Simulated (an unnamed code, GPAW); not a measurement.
# Optical response of a layer of VO2 (model structure), part 2 of 2

Aim: how much light one layer of VO2 (model structure) absorbs, and at which energies. The structure is a model built here, which may or may not match a known phase. The cell is first relaxed with the unnamed code.

GPAW 26.7.0; DFT, PBE, plane-wave PAW (GPAW data sets), scalar-relativistic, RPA, optical limit.

So far: Starting point; Relaxation.

### Step 3. Ground state

The self-consistent density comes first; it also tells whether there is a gap, which decides the occupations and the need for a Drude term.

This step: DFT, PBE, plane-wave PAW (GPAW data sets), scalar-relativistic, ground state (GPAW 26.7.0).

The cell differs from the one that the last finished run ended in (c 28.382 → 18.840 Å).

gs.py reads:

```python
from ase import Atoms
from ase.dft.bandgap import bandgap
from gpaw import GPAW, PW, FermiDirac

atoms = Atoms(['V', 'O', 'O'],
              cell=[[2.882959925564, -0.000000003217, 0.000000000000],
                    [-1.441479959996, 2.496716535239, 0.000000000000],
                    [0.000000000000, 0.000000000000, 18.840477930000]],
              scaled_positions=[[0.333333333333, 0.666666666667, 0.500000000000],
                                [1.000000000000, 1.000000000000, 0.552934902100],
                                [0.666666666667, 0.333333333333, 0.447065097900]],
              pbc=[True, True, False])
atoms.set_initial_magnetic_moments([2.0, 0.0, 0.0])
atoms.calc = GPAW(mode=PW(450), xc='PBE', kpts={'size': (9, 9, 1), 'gamma': True},
                  occupations=FermiDirac(0.05), maxiter=150, txt='gs.txt')
print('energy (eV)', atoms.get_potential_energy())
print('Fermi level (eV)', atoms.calc.get_fermi_level())
print('valence electrons', atoms.calc.get_number_of_electrons())
print('gap (eV)', bandgap(atoms.calc, output=None)[0])
print('direct gap (eV)', bandgap(atoms.calc, direct=True, output=None)[0])
print('moments', atoms.get_magnetic_moments().round(3).tolist())
atoms.calc.write('gs.gpw')
```

Started as:

```console
$ OMP_NUM_THREADS=1 python gs.py
```

Numbers of over 12 decimals in the logs are rounded to 6 here.

The log of the run:

```text
__  _  _
 | _ |_)|_||  |
 |__||  | ||/\| - 26.7.0

Versions:
  Python: 3.12.14
  ASE:    3.29.0
  Numpy:  2.5.5
  Scipy:  1.18.1
  Libxc:  7.0.0

Input parameters:
  mode=PW(ecut=450.000000),
  kpts=MonkhorstPack(size=(9, 9, 1), gamma=True),
  maxiter=150,
  occupations=Occupations(name='fermi-dirac', width=0.05, fixmagmom=False),
  xc=XC(name='PBE')

Diagonalizing LCAO Hamiltonian
Converting LCAO to pw mode

           O

       V

          O

Atoms  # Å, Bohr magnetons
|   | symbol |        x |        y |         z |    initial magnetic moments |
| 0 |      V | 0.000000 | 1.664478 |  9.420239 | ( 0.0000,  0.0000,  2.0000) |
| 1 |      O | 1.441480 | 2.496717 | 10.417558 | ( 0.0000,  0.0000,  0.0000) |
| 2 |      O | 1.441480 | 0.832239 |  8.422920 | ( 0.0000,  0.0000,  0.0000) |

Unit cell  # Å
| periodic |         x |         y |         z |   lengths |     angles |
|      yes |  2.882960 | -0.000000 |  0.000000 |  2.882960 |  90.000000 |
|      yes | -1.441480 |  2.496717 |  0.000000 |  2.882960 |  90.000000 |
|       no |  0.000000 |  0.000000 | 18.840478 | 18.840478 | 120.000000 |

Number of symmetries: 6
Symmetry operations  # r_c * U_cc + t_c -> r_c
|   | kind |            matrix            |
| 0 |  σ   |  1, 1, 0,  0,-1, 0,  0, 0, 1 |
| 1 |  E   |  1, 0, 0,  0, 1, 0,  0, 0, 1 |
| 2 |  C3  |  0, 1, 0, -1,-1, 0,  0, 0, 1 |
| 3 |  σ   |  0,-1, 0, -1, 0, 0,  0, 0, 1 |
| 4 |  σ   | -1, 0, 0,  1, 1, 0,  0, 0, 1 |
| 5 |  C3  | -1,-1, 0,  1, 0, 0,  0, 0, 1 |

BZ-sampling:
  Number of BZ points: 81
  Number of IBZ points: 12

  Monkhorst-Pack size: [9, 9, 1]
  Monkhorst-Pack shift: [0, 0, 0]

K-points  # in reciprocal-cell coordinates
|     |                                coordinates |     weight |
|   0 | (  0.00000000,   0.00000000,   0.00000000) | 0.01234568 |
|   1 | (  0.11111111,   0.00000000,   0.00000000) | 0.07407407 |
|   2 | (  0.22222222,  -0.11111111,   0.00000000) | 0.07407407 |
|   3 | (  0.22222222,   0.00000000,   0.00000000) | 0.07407407 |
|   4 | (  0.33333333,  -0.11111111,   0.00000000) | 0.14814815 |
|   5 | (  0.33333333,   0.00000000,   0.00000000) | 0.07407407 |
|   6 | (  0.33333333,   0.33333333,   0.00000000) | 0.02469136 |
|   7 | (  0.44444444,  -0.22222222,   0.00000000) | 0.07407407 |
|   8 | (  0.44444444,  -0.11111111,   0.00000000) | 0.14814815 |
|   9 | (  0.44444444,   0.00000000,   0.00000000) | 0.07407407 |
| ... |                                            |            |
|  11 | (  0.44444444,   0.44444444,   0.00000000) | 0.07407407 |

Plane wave coefficients: 2979
Cutoff: 450.000000 eV

Spin-components: 2 (collinear spins)
Bands:           21
Projectors:      16
Spin-degeneracy: 1
Datatype:        complex128

Parallelization:
  kpt:    1
  domain: 1
  band:   1

Density:
  Valence electrons: 25.0
  Components: 2
  Grid points: [15 15 96]
  Charge: 0.0  # |e|

Potential:
  Grid points: [15 15 96]

species:
  V:
    name:    Vanadium
    id:
    Z:       23.0
    valence: 13
    core:    10
    charge:  0.0  # [|e|]
    compensation charges:
      type: gauss
      rc: 0.37  # [Å]
      lmax: 2
    cutoffs:
      filter: 2.14  # [Å]
      core: 0.96  # [Å]
    projectors
    | kind |    occ | energy [eV] | rcut [Å] |
    |   3s |  2.000 |     -70.222 |    1.254 |
    |   4s |  2.000 |      -4.702 |    1.254 |
    |   3p |  6.000 |     -44.043 |    1.281 |
    |   4p |  0.000 |      -1.444 |    1.281 |
    |   3d |  3.000 |      -5.164 |    1.169 |
    |    d |        |      22.047 |    1.169 |

    Using partial waves for V as LCAO basis

  O:
    name:    Oxygen
    id:
    Z:       8.0
    valence: 6
    core:    2
    charge:  0.0  # [|e|]
    compensation charges:
      type: gauss
      rc: 0.21  # [Å]
      lmax: 2
    cutoffs:
      filter: 1.17  # [Å]
      core: 0.83  # [Å]
    projectors
    | kind |    occ | energy [eV] | rcut [Å] |
    |   2s |  2.000 |     -23.961 |    0.688 |
    |   2p |  4.000 |      -9.029 |    0.598 |
    |    s |        |       3.251 |    0.688 |
    |    p |        |      18.182 |    0.598 |
    |    d |        |       0.000 |    0.619 |

    Using partial waves for O as LCAO basis

Reference energy: -29902.200164  # eV

eigensolver:
  PPCG
  Converge bands: occupied
  niter=2

density mixing:
  MSR1-Mixer
  Pratt-step length: 0.05
  Maximum mixing coefficient: 0.75
  Old densities: 10
  SVD Regularization: 0.005
  Good broyden scale: 1.0
  Trust region scale: 1.0
  Backstep threshold: 4.0
  History deletion threshold: 6.0
  Fourier metric: weight=20.0, sigma=0.015

occupation numbers:
  Fermi-Dirac:
    width: 0.0500  # eV

poisson solver:
  ecut: 3600.000000  # eV

xc functional:
  name: PBE with 2 nearest neighbor stencil

convergence criteria:
- Maximum [total energy] change in last 3 cyles: 0.0005 eV / valence electron
- Maximum integral of absolute [dens]ity change: 0.0001 electrons / valence electron
- Maximum integral of absolute [eigenst]ate change: 4e-08 eV^2 / valence electron
maximum number of iterations: 150

SCF iterations
|iter     |      energy | eigst |  dens |  magmom |
|iter:   1||  -26.687056 | +0.26 |       |  +2.0013|
|iter:   2||  -25.422523 | -1.22 | -0.74 |  +1.9512|
|iter:   3||  -23.716714 | -0.63 | -0.81 |  +1.5659|
|iter:   4||  -23.595784 | -1.50 | -1.19 |  +1.4116|
|iter:   5||  -23.588472 | -2.07 | -1.34 |  +1.1303|
|iter:   6||  -23.588185c| -2.90 | -1.84 |  +1.0103|
|iter:   7||  -23.588967c| -3.83 | -2.49 |  +0.9981|
|iter:   8||  -23.589233c| -4.24 | -2.80 |  +0.9973|
|iter:   9||  -23.589247c| -5.03 | -3.37 |  +0.9997|
|iter:  10||  -23.589246c| -5.92 | -3.80 |  +1.0001|
|iter:  11||  -23.589246c| -6.55 | -4.49c|  +1.0000|
|iter:  12||  -23.589246c| -7.22 | -5.14c|  +1.0000|
|iter:  13||  -23.589245c| -7.60c| -5.67c|  +1.0000|

Converged in 13 steps
Energy contributions relative to reference atoms: (reference = -29902.200164)

Energy contributions:
  Kinetic:           6.958007
  Coulomb:         -10.138033
  Zero:              0.022121
  External:          0.000000
  Xc:              -20.424067
  Entropy:          -0.014548
  Spinorbit:         0.000000
  ----------------------------
  Free energy:     -23.596520
  Extrapolated:    -23.589245

dipole moment: (-6.030401, -5.919398, 0.000004)  # |e|*Ang

Total magnetic moment: (0.000000, 0.000000, 0.999989)

Local magnetic moments
|        x |        y |         z |
| 0.000000 | 0.000000 |  0.959804 |  # V    0
| 0.000000 | 0.000000 | -0.014318 |  # O    1
| 0.000000 | 0.000000 | -0.014318 |  # O    2

Fermi level: -3.612
Eigenvalues  # (at kpt = [0.000, 0.000, 0.000])
| band index |      eig [eV] | occ [0-1] |      eig [eV] | occ [0-1] |
|          0 |       -69.767 |     1.000 |       -68.723 |     1.000 |
|        ... |               |           |               |           |
|          5 |       -21.837 |     1.000 |       -21.848 |     1.000 |
|          6 |        -9.844 |     1.000 |        -9.552 |     1.000 |
|          7 |        -9.445 |     1.000 |        -9.247 |     1.000 |
|          8 |        -9.444 |     1.000 |        -9.247 |     1.000 |
|          9 |        -6.419 |     1.000 |        -6.419 |     1.000 |
|         10 |        -5.793 |     1.000 |        -5.837 |     1.000 |
|         11 |        -5.792 |     1.000 |        -5.837 |     1.000 |
|         12 |        -4.307 |     1.000 |        -3.180 |     0.000 |
|         13 |        -4.306 |     1.000 |        -3.178 |     0.000 |
|         14 |        -2.506 |     0.000 |        -1.406 |     0.000 |
|         15 |         0.231 |     0.000 |         0.615 |     0.000 |
|         16 |         0.231 |     0.000 |         0.616 |     0.000 |
|         17 |         2.016 |     0.000 |         2.078 |     0.000 |
|         18 |         2.506 |     0.000 |         2.519 |     0.000 |
|         19 |         2.897 |     0.000 |         2.919 |     0.000 |
|         20 |         3.985 |     0.000 |         4.006 |     0.000 |

No gap
No difference between direct/indirect transitions
vacuum-level: 2.922  # V

--- standard output ---
energy (eV) -23.589245
Fermi level (eV) -3.612493
valence electrons 25.0
gap (eV) 0.0
direct gap (eV) 0.0
moments [0.96, -0.014, -0.014]
```

Numbers from this step:

| Item | Value |
| --- | --- |
| energy | -23.59 eV |
| Fermi energy | -3.612 eV |
| electrons | 25 |
| site moments | 0.96, -0.014, -0.014 μB |

There are states at the Fermi level within the smearing, so the occupations stay smeared and the carriers get a Drude term.

### Step 4. Bands for the response

At the fixed density, many empty bands are solved on the mesh of the response, since the spectrum sums over them.

This step: DFT, PBE, plane-wave PAW (GPAW data sets), scalar-relativistic, bands at fixed density (GPAW 26.7.0).

nscf.py reads:

```python
from ase.dft.bandgap import bandgap
from gpaw import GPAW, FermiDirac

calc = GPAW('gs.gpw').fixed_density(kpts={'size': (30, 30, 1), 'gamma': True}, nbands=48, convergence={'bands': 42},
                                    occupations=FermiDirac(0.05), txt='nscf.txt')
print('gap (eV)', bandgap(calc, output=None)[0])
print('direct gap (eV)', bandgap(calc, direct=True, output=None)[0])
print('top band over the Fermi level (eV)', min(calc.get_eigenvalues(kpt=k)[41] for k in range(len(calc.get_ibz_k_points()))) - calc.get_fermi_level())
calc.write('full.gpw', mode='all')
```

Started as:

```console
$ OMP_NUM_THREADS=1 python nscf.py
```

The log of the run:

```text
Diagonalizing LCAO Hamiltonian
Converting LCAO to pw mode
convergence criteria:
- Maximum integral of absolute [eigenst]ate change: 4e-08 eV^2 / valence electron
maximum number of iterations: 150

SCF iterations
|iter     |      energy | eigst |  dens |  magmom |
|iter:   1||             | +3.36 |       |  +1.0000|
|iter:   2||             | +2.06 |       |  +1.0000|
|iter:   3||             | +1.23 |       |  +1.0000|
|iter:   4||             | +0.26 |       |  +1.0000|
|iter:   5||             | -0.63 |       |  +1.0000|
|iter:   6||             | -1.52 |       |  +1.0000|
|iter:   7||             | -2.27 |       |  +1.0000|
|iter:   8||             | -2.96 |       |  +1.0000|
|iter:   9||             | -3.52 |       |  +1.0000|
|iter:  10||             | -4.04 |       |  +1.0000|
|iter:  11||             | -4.48 |       |  +1.0000|
|iter:  12||             | -4.91 |       |  +1.0000|
|iter:  13||             | -5.30 |       |  +1.0000|
|iter:  14||             | -5.76 |       |  +1.0000|
|iter:  15||             | -6.15 |       |  +1.0000|
|iter:  16||             | -6.60 |       |  +1.0000|
|iter:  17||             | -6.93 |       |  +1.0000|
|iter:  18||             | -7.44c|       |  +1.0000|
SCF steps: 18
  __  _  _
 | _ |_)|_||  |
 |__||  | ||/\| - 26.7.0

Versions:
  Python: 3.12.14
  ASE:    3.29.0
  Numpy:  2.5.5
  Scipy:  1.18.1
  Libxc:  7.0.0

Input parameters:
  mode=PW(ecut=450.000000),
  convergence={'bands': 42},
  gpts=array([15, 15, 96]),
  kpts=MonkhorstPack(size=(30, 30, 1), gamma=True),
  maxiter=150,
  nbands=48,
  occupations=Occupations(name='fermi-dirac', width=0.05, fixmagmom=False),
  parallel={},
  xc=XC(name='PBE')

--- standard output ---
gap (eV) 0.0
direct gap (eV) 0.0
top band over the Fermi level (eV) 19.703406
```

### Step 5. Dielectric function, RPA

Local fields let the induced charge screen the field inside the cell, which as a rule lowers ε, most along directions where the density is uneven.

This step: DFT, PBE, plane-wave PAW (GPAW data sets), scalar-relativistic, RPA, optical limit (GPAW 26.7.0).

df.py reads:

```python
from gpaw.response.df import DielectricFunction

df = DielectricFunction('full.gpw', frequencies={'type': 'nonlinear', 'domega0': 0.03, 'omega2': 8},
                        ecut=50,
                        eta=0.1,
                        nbands=42,
                        truncation='2D',
                        rate=0.2,
                        txt='df.txt')
for direction in ['x', 'z']:
    df.get_polarizability(xc='RPA', direction=direction, filename=f'df_{direction}.csv')
```

Started as:

```console
$ OMP_NUM_THREADS=1 python df.py
```

The log of the run:

```text
Using integrator: PointIntegrator
NonLinearFrequencyDescriptor(from 0.000 to 94.979 eV, 536 points)
Nonperiodic BCs:  [False False  True]
Using integrator: PointIntegrator
NonLinearFrequencyDescriptor(from 0.000 to 94.979 eV, 536 points)
Nonperiodic BCs:  [False False  True]
Using integrator: PointIntegrator

Calculating chi0 body with:
    Ground state adapter containing:
    Number of spins: 2
    Number of kpoints: 900
    Number of irreducible kpoints: 91
    Number of completely occupied states: 12
    Number of partially occupied states: 15

    Linear response parametrization:
    q_c: [0.0, 0.0, 0.0]
    Number of frequency points: 536
    Planewave cutoff: 50.0
    Number of bands: 42
    Number of planewaves: 111
    Broadening (eta): 0.1

Integrating chi0 body.

Symmetries of q_c:
    Direct symmetries (Uq -> q): 6
    Indirect symmetries (TUq -> q): 6
In total 12 allowed symmetries.

91 groups of equivalent kpoints. 89.888889% reduction.

Integral kind: spectral function

Calculating chi0 optical extensions with:
    Ground state adapter containing:
    Number of spins: 2
    Number of kpoints: 900
    Number of irreducible kpoints: 91
    Number of completely occupied states: 12
    Number of partially occupied states: 15

    Linear response parametrization:
    Number of frequency points: 536
    Planewave cutoff: 50.0
    Number of bands: 42
    Number of planewaves: 111
    Broadening (eta): 0.1
Integrating chi0 head and wings.

Symmetries of q_c:
    Direct symmetries (Uq -> q): 6
    Indirect symmetries (TUq -> q): 6
In total 12 allowed symmetries.

91 groups of equivalent kpoints. 89.888889% reduction.

Integral kind: spectral function wings

Calculating drude chi0 with:
    Number of frequency points:536
    Plasma frequency decay rate: 0.2 eV

    Ground state adapter containing:
    Number of spins: 2
    Number of kpoints: 900
    Number of irreducible kpoints: 91
    Number of completely occupied states: 12
    Number of partially occupied states: 15

Symmetries of q_c:
    Direct symmetries (Uq -> q): 6
    Indirect symmetries (TUq -> q): 6
In total 12 allowed symmetries.

91 groups of equivalent kpoints. 89.888889% reduction.

Integral kind: intraband
Plasma frequency:
[[0.9 -0.j 0.  -0.j 0.  +0.j]
 [0.  -0.j 0.9 -0.j 0.  +0.j]
 [0.  -0.j 0.  +0.j 0.05+0.j]]
```

Read-outs, printed or worked out from the files:

```
strongest absorbance peak : 6.560 eV
peak absorbance           : 12.40 %
```

Some rows of df_x.csv (energy; Re and Im without local fields; Re and Im with them):

```text
0.000000, 45.811608, -0.000000, 45.767751, -0.000000
0.555532, -2.911384, 10.561750, -2.948208, 10.575808
1.143969, -1.755729, 2.126168, -1.785185, 2.135478
1.768324, 0.652996, 0.350622, 0.614115, 0.350767
2.431988, 1.962037, 0.325500, 1.915437, 0.313532
3.138794, 2.674299, 1.531315, 2.653652, 1.486604
3.893091, 1.849694, 2.149288, 1.855410, 2.104036
4.699832, 1.450082, 2.227906, 1.410607, 2.311968
5.564682, 1.624437, 2.830170, 1.494755, 2.797935
6.494155, -0.146141, 3.545126, -0.160753, 3.406797
7.495775, -1.568086, 1.795069, -1.530240, 1.764651
8.578281, -0.946589, 0.813712, -0.943052, 0.798441
9.751884, -0.964755, 0.468889, -0.969836, 0.478942
11.028587, -0.390794, 0.184567, -0.403059, 0.186825
12.422601, -0.108716, 0.243742, -0.126708, 0.244844
13.950874, 0.062948, 0.256594, 0.027148, 0.253114
15.633783, 0.059054, 0.470703, 0.015572, 0.437080
17.496047, 0.042618, 0.569493, 0.022394, 0.480038
19.567954, -0.302419, 0.585045, -0.169037, 0.546258
```

Absorbance of the free sheet, E ∥ x against photon energy; read off at these points:

| photon energy (eV) | absorbance of the free sheet, E ∥ x (%) |
| --- | --- |
| 0.88 | 3.15 |
| 1.00 | 2.49 |
| 1.50 | 0.697 |
| 2.00 | 0.320 |
| 2.50 | 0.553 |
| 3.00 | 2.10 |
| 3.50 | 4.25 |
| 4.00 | 5.57 |
| 4.07 | 5.87 |
| 4.50 | 5.35 |
| 5.00 | 5.96 |
| 5.50 | 8.45 |
| 6.00 | 9.97 |
| 6.50 | 12.3 |
| 7.00 | 10.7 |
| 7.50 | 7.72 |
| 8.00 | 5.40 |
| 8.50 | 4.18 |
| 9.00 | 3.89 |
| 9.50 | 4.47 |
| 10.00 | 1.89 |
| 10.50 | 1.61 |
| 11.00 | 1.30 |
| 11.50 | 1.33 |
| 12.00 | 1.49 |
| 12.50 | 1.86 |
| 13.00 | 1.89 |
| 13.50 | 1.91 |
| 14.00 | 2.22 |
| 14.50 | 2.89 |
| 15.00 | 3.44 |
| 15.50 | 4.23 |
| 16.00 | 4.18 |
| 16.50 | 4.29 |
| 17.00 | 4.55 |
| 17.50 | 5.07 |
| 18.00 | 5.03 |
| 18.50 | 5.57 |
| 19.00 | 6.08 |
| 19.33 | 7.05 |
| 19.50 | 6.61 |

The Im polarisability per area has structure finer than the step of the table below, so its rows give means over 0.5 eV, whole bins alone (the curve runs from 0.619 to 19.7 eV). Peaks (eV: height): E ∥ x 3.64: 2.44, 5.71: 3.34, 6.55: 3.41, 19.33: 0.618; E ∥ z 8.64: 0.0654, 12.26: 0.263, 16.03: 0.168.

Im polarisability per area against photon energy; means over each step:

| photon energy (eV) | E ∥ x (Å) | E ∥ z (Å) |
| --- | --- | --- |
| 1.0 | 3.99 | 0.00829 |
| 1.5 | 0.800 | 0.00261 |
| 2.0 | 0.274 | 0.00116 |
| 2.5 | 0.410 | 0.00190 |
| 3.0 | 1.16 | 0.00653 |
| 3.5 | 2.00 | 0.00952 |
| 4.0 | 2.23 | 0.00851 |
| 4.5 | 2.06 | 0.00851 |
| 5.0 | 2.19 | 0.00685 |
| 5.5 | 2.82 | 0.00909 |
| 6.0 | 3.06 | 0.0123 |
| 6.5 | 3.30 | 0.0180 |
| 7.0 | 2.69 | 0.0169 |
| 7.5 | 1.79 | 0.0219 |
| 8.0 | 1.13 | 0.0223 |
| 8.5 | 0.790 | 0.0492 |
| 9.0 | 0.730 | 0.0585 |
| 9.5 | 0.725 | 0.0459 |
| 10.0 | 0.325 | 0.0311 |
| 10.5 | 0.240 | 0.0410 |
| 11.0 | 0.187 | 0.0742 |
| 11.5 | 0.179 | 0.131 |
| 12.0 | 0.199 | 0.224 |
| 12.5 | 0.228 | 0.194 |
| 13.0 | 0.231 | 0.131 |
| 13.5 | 0.235 | 0.119 |
| 14.0 | 0.258 | 0.114 |
| 14.5 | 0.315 | 0.122 |
| 15.0 | 0.377 | 0.153 |
| 15.5 | 0.444 | 0.159 |
| 16.0 | 0.427 | 0.162 |
| 16.5 | 0.420 | 0.145 |
| 17.0 | 0.428 | 0.128 |
| 17.5 | 0.462 | 0.112 |
| 18.0 | 0.460 | 0.107 |
| 18.5 | 0.491 | 0.118 |
| 19.0 | 0.540 | 0.125 |

Table of Re polarisability per area by photon energy:

| photon energy (eV) | E ∥ x (Å) | E ∥ z (Å) |
| --- | --- | --- |
| 1.0 | -2.53 | 0.206 |
| 1.5 | -0.168 | 0.208 |
| 2.0 | 1.15 | 0.213 |
| 2.5 | 2.05 | 0.217 |
| 3.0 | 2.66 | 0.222 |
| 3.5 | 2.58 | 0.219 |
| 4.0 | 1.80 | 0.220 |
| 4.5 | 1.68 | 0.220 |
| 5.0 | 1.48 | 0.225 |
| 5.5 | 1.42 | 0.232 |
| 6.0 | 0.562 | 0.237 |
| 6.5 | -0.180 | 0.235 |
| 7.0 | -0.994 | 0.242 |
| 7.5 | -1.53 | 0.252 |
| 8.0 | -1.38 | 0.256 |
| 8.5 | -0.949 | 0.284 |
| 9.0 | -0.708 | 0.254 |
| 9.5 | -0.887 | 0.244 |
| 10.0 | -0.777 | 0.264 |
| 10.5 | -0.554 | 0.304 |
| 11.0 | -0.411 | 0.320 |
| 11.5 | -0.280 | 0.351 |
| 12.0 | -0.195 | 0.299 |
| 12.5 | -0.136 | 0.181 |
| 13.0 | -0.0978 | 0.192 |
| 13.5 | -0.0349 | 0.205 |
| 14.0 | 0.0346 | 0.212 |
| 14.5 | 0.0742 | 0.231 |
| 15.0 | 0.119 | 0.233 |
| 15.5 | 0.0335 | 0.209 |
| 16.0 | 0.0255 | 0.195 |
| 16.5 | -0.00696 | 0.170 |
| 17.0 | 0.0113 | 0.177 |
| 17.5 | 0.0214 | 0.184 |
| 18.0 | 0.00225 | 0.205 |
| 18.5 | 0.00269 | 0.218 |
| 19.0 | -0.00209 | 0.214 |
| 19.5 | -0.158 | 0.246 |

### Step 6. Summary of results

```yaml
strongest_absorbance_peak: 6.56 eV
peak_absorbance: 12.4 %
```

In words: At this level (PBE, RPA) the VO2 sheet is metallic or nearly so and absorbs 0.4 % of green light at normal incidence. In the base run the highest peak of the absorbance, the carriers’ rise at the lowest energies apart, is 12.4 % of normally incident light, at 6.56 eV (E ∥ x, up to 20 eV). The carriers' damping of 0.2 eV is typed, not computed; it shapes the response at the lowest energies. The magnetic state comes from one start and need not be the lowest. The sum runs over mesh points, so small or evenly spaced maxima can still be ripples of the mesh. The curves end at 20 eV, about where the summed bands run out. GPAW gives the polarisability directly, with the Coulomb interaction cut off across the sheet. In this version of GPAW the matrix elements of the optical limit are incomplete, which can lower ε − 1 by up to a tenth where first-row anions or d states rule, and shift it by more in d metals. GPAW's carrier term has the form −ωp²/(ω + i·rate)², which damps like twice the rate and fails at low energy, so the curves leave the lowest energies out.

[Machine, clock and banner lines and Python warnings are left out of the logs.]

[Logs are printed without paths, hosts, clocks, repeated set-up lines and the standing remarks that a program may print on its own settings, such as how far it seeks lower states.]

[Hosts, paths, dates, database ids (printed as entryN), source tags and the programs' standing remarks are cut or masked in the printed files.]
